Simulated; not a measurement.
# SnSe2 (layers cut from the bulk crystal): the gap up the ladder of methods, part 2 of 2

Wanted: a ladder of band gaps for SnSe2 (layers cut from the bulk crystal), from density functionals to G0W0.

Density functionals, hybrids and G0W0, plane waves, PAW. Known limits of the many-body steps: finite bands, screening cutoff and k mesh; no spin-orbit coupling in G0W0; screening cutoff under 40 eV in some runs.

So far. Step 4 (HSE06 on the 6×6×1 mesh): Over mesh and listed points the gap is 1.286 eV, from k = (0.150, 0.000, 0.000) to k = (0.500, 0.000, 0.000). The least direct gap found is 1.590 eV, at k = (0.500, 0.000, 0.000). On the 6×6×1 mesh alone the same run gives 1.289 eV, so that mesh misses an edge of HSE06: 1.289 − 1.286 = +0.003 eV. HSE06 against PBE: 1.286 − 0.659 = +0.627 eV, with the same mesh, files and cutoff, and both edges at the same k points.

In doubt: masses and optical values from hybrid runs of this build are listed as unsure, which bears on the screening that GW takes from such a start.

### Step 6. G0W0@HSE06, 6×6×1 mesh, 293 empty bands, screening to 39 eV, PAW set soft_1 files

This step: G0W0 on HSE06, plane waves, PAW; PAW set soft_1.

The input, input.yaml:

```yaml
crystal:
  lattice:
    - [3.8365779286, 0.0, 0.0]
    - [-1.9182889643, 3.3225739498, 0.0]
    - [0.0, 0.0, 41.6]
  atoms:
    - { symbol: Se, position: [0.3333333333, 0.6666666667, 0.3897155451] }
    - { symbol: Sn, position: [0.0, 0.0, 0.4280343979] }
    - { symbol: Se, position: [0.6666666667, 0.3333333333, 0.4663695837] }
    - { symbol: Se, position: [0.3333333333, 0.6666666667, 0.5336304163] }
    - { symbol: Sn, position: [0.0, 0.0, 0.5719656021] }
    - { symbol: Se, position: [0.6666666667, 0.3333333333, 0.6102844549] }
  periodic: [true, true, false]
kpoints:
  mp_grid: { grid: [6, 6, 1] }
hamiltonian:
  xc: hse06
  pseudopotentials: { kind: paw, paw: { folder: soft_1 } }
scf:
  occupations: { method: fixed }
gw:
  n_empty_bands: 293
  ecut_chi: 39
  qp_bands: [v2, c2]
  qp_kpoints: band_edges
  screening: { model: contour_deformation }
```

Command:

```bash
> dft run input.yaml --threads 2 --pin off --max-ram 92160MiB --backend cuda --events-out ev --progress --plain --runs-dir out --devices 1 --max-vram 13GiB
```

Numbers of over 12 decimals in the logs are rounded to 6 here.

Log:

```text
GPUs: using 1 of 1 available (devices: 1).
[...]
GPU FFT provider: cuFFT
GPU libraries: cuBLAS 13.8.2, cuFFT 12.4.0, cuSOLVER 12.3.4
Crystal: 6 atoms, lattice volume = 530.288 Å³
Basis set: ecut = 420 eV, 10375 PW (Γ)
Bands: 56, of which v1, the nominal top of the filled ones, is band 46 counted from 1 (45 counted from 0)
Symmetry: 12 space group operations
[...]
k-points: 7 of 36
[...]
1    47     -3.7339   -11.3704    -2.7237   -14.8412  0.7770    -2.9737    -2.9869  root
     1    48     -3.4049   -11.6623    -2.8217   -15.2584  0.7708    -2.6144    -2.6305  root
[...]
6    45     -7.0805   -17.0832     1.9979   -15.2801  0.7535    -6.8866    -6.8857  root
     6    46     -7.0805   -17.0832     1.9979   -15.2801  0.7535    -6.8866    -6.8857  root
     6    47     -4.4467   -10.5007    -2.6042   -13.7740  0.7802    -3.7689    -3.7776  root
     6    48     -3.6226   -11.1540    -2.8983   -14.7970  0.7640    -2.8603    -2.8780  root
[key lines of the parts left out:]
Free energy (F): -33941.109282 eV
Fermi energy:    -6.472783 eV
```

Wall time 88 s (1 × NVIDIA H100 80GB HBM3 (shared by 6 runs) with 2 threads of AMD EPYC 7R13 (Zen 3), shared host); peak memory 2.5 GiB; 2 min of CPU time.

This step gave:

```yaml
bands_summed: 339
plane_waves_in_the_screening_matrix: 253
g0w0_gap_over_the_corrected_points: 1.690 eV
k_of_the_valence_top: 0, 0.1667, 0
k_of_the_conduction_bottom: 0, -0.5, 0
starting_gap_on_the_mesh: 1.289 eV
z_at_the_valence_top: 0.7637
z_at_the_conduction_bottom: 0.7859
least_direct_g0w0_gap_over_the_corrected_points: 2.018 eV
```

Over 6 of 7 irreducible mesh points the G0W0 gap is 1.690 eV, from k = (0.000, 0.167, 0.000) to k = (0.000, -0.500, 0.000). The HSE06 gap of this run on the mesh is 1.289 eV. The two states that bound the G0W0 gap lie that far apart at the start, so the correction of the gap is 1.690 − 1.289 = +0.401 eV. G0W0@HSE06 against G0W0@PBE with 677 bands: 1.690 − 1.310 = +0.380 eV. The runs also differ in empty bands (631 and 293) and screening cutoff (eV) (65.0 and 39), so how much of this comes from the start alone is not known.

### Step 7. The ladder

Each gap is the least one over the points named; times are wall times on shared hosts, not benchmarks. A G0W0 time includes the run's own self-consistent start. Runs with listed points see these and the mesh alone, so an edge that moves elsewhere is missed. Rows marked * are further runs, not shown as steps, whose inputs differ from the G0W0 step on the same start in the columns given; solver thresholds can differ too. Symmetry makes (0.500, 0.000, 0.000) and (0.000, -0.500, 0.000) one point.

```csv
level,mesh,"files, cutoff","bands summed, screening",points,gap (eV),valence top,conduction bottom,least direct gap (eV),time
PBE,6×6×1,"soft_1 PAW, 420 eV",-,mesh and path,0.659,"(0.150, 0.000, 0.000)","(0.500, 0.000, 0.000)",0.934,9.2 s
PBE+SOC,6×6×1,"soft_1 PAW, 420 eV",-,mesh and listed points,0.643,Γ,"(0.500, 0.000, 0.000)",0.941,9.7 s
HSE06,6×6×1,"soft_1 PAW, 420 eV",-,mesh and listed points,1.286,"(0.150, 0.000, 0.000)","(0.500, 0.000, 0.000)",1.590,49 s
G0W0@PBE*,6×6×1,"soft_1 PAW, 420 eV","306, 36 eV",all 7 irreducible mesh points,1.289,"(0.000, 0.167, 0.000)","(0.000, -0.500, 0.000)",1.604,28 s
G0W0@PBE,6×6×1,"soft_1 PAW, 420 eV","677, 65 eV",all 7 irreducible mesh points,1.310,"(0.000, 0.167, 0.000)","(0.000, -0.500, 0.000)",1.608,48 s
G0W0@HSE06,6×6×1,"soft_1 PAW, 420 eV","339, 39 eV",6 of 7 irreducible mesh points,1.690,"(0.000, 0.167, 0.000)","(0.000, -0.500, 0.000)",2.018,88 s
```

### Step 8. Summary of results

| Item | Value |
| --- | --- |
| PBE, over mesh and path | 0.659 eV |
| PBE+SOC, over mesh and listed points | 0.643 eV |
| HSE06, over mesh and listed points | 1.286 eV |
| G0W0@PBE (677 bands, 6×6×1), over all 7 irreducible mesh points | 1.310 eV |
| G0W0@HSE06, over 6 of 7 irreducible mesh points | 1.690 eV |
| known limits | finite bands, screening cutoff and k mesh; no spin-orbit coupling in G0W0; screening cutoff under 40 eV in some runs |

The rows run from 0.643 eV (PBE+SOC) to 1.690 eV (G0W0@HSE06). They differ in bands and screening cutoff of G0W0 and the points over which the gap was sought as well as in level, so only pairs that share these are like for like. HSE06 against PBE: 1.286 − 0.659 = +0.627 eV, with the same mesh, files and cutoff, and both edges at the same k points. G0W0@PBE (677 bands, 6×6×1) moves the gap of its own start on the mesh by 1.310 − 0.663 = +0.647 eV, between the same two levels. Over mesh and path, PBE puts the valence top at k = (0.150, 0.000, 0.000), where no G0W0 correction was computed. The G0W0 gap over the whole zone is therefore not known from this run; at its settings it can only be equal to or under the 1.310 eV found, and no correction is carried over from another point. For the start itself the gap is 0.659 eV over mesh and path and 0.663 eV on the mesh of the G0W0 run. G0W0@HSE06 moves the gap of its own start on the mesh by 1.690 − 1.289 = +0.401 eV, between the same two levels. Over mesh and listed points, HSE06 puts the valence top at k = (0.150, 0.000, 0.000), where no G0W0 correction was computed. The G0W0 gap over the whole zone is therefore not known from this run; at its settings it can only be equal to or under the 1.690 eV found, and no correction is carried over from another point. For the start itself the gap is 1.286 eV over mesh and listed points and 1.289 eV on the mesh of the G0W0 run. What spin-orbit coupling does to the G0W0 levels was not computed, so no sum with the G0W0 gap is formed. For G0W0@PBE: from 306 bands and 36 eV to 677 bands and 65 eV the gap moves by 1.310 − 1.289 = +0.021 eV; bands and screening cutoff rise together, so their parts are not told apart. Two runs can't test a law of convergence, so the limit is not known. The other G0W0 rows are shown at one basis each (339 bands), so their distance from the limit is not known here. The G0W0 runs are scalar-relativistic. No pair of G0W0 runs that differ in the mesh alone is shown (6×6×1 is a supercell whose nearest images lie 23 Å apart), so the error from the mesh is not known here. G0W0 is shown with one set of atomic data (soft_1 PAW), so the error from the files is not known here. A screening cutoff under 40 eV is crude: G0W0@HSE06 with 339 bands at 39 eV and G0W0@PBE with 306 bands at 36 eV.

[Paths, hosts, dates, memory and timing lines, banners, echoed tables and standing remarks are left out of the program output.]

[Logs are printed without paths, hosts, clocks, repeated set-up lines and the standing remarks that a program may print on its own settings, such as how far it seeks lower states.]

[Runs of the session that timed out or met a known fault of the program may be left out.]

[Cells called generated may have been cut or substituted from an entry of the Crystallography Open Database or the Materials Project.]

[Hosts, paths, dates, database ids (printed as entryN), source tags and the programs' standing remarks are cut or masked in the printed files.]
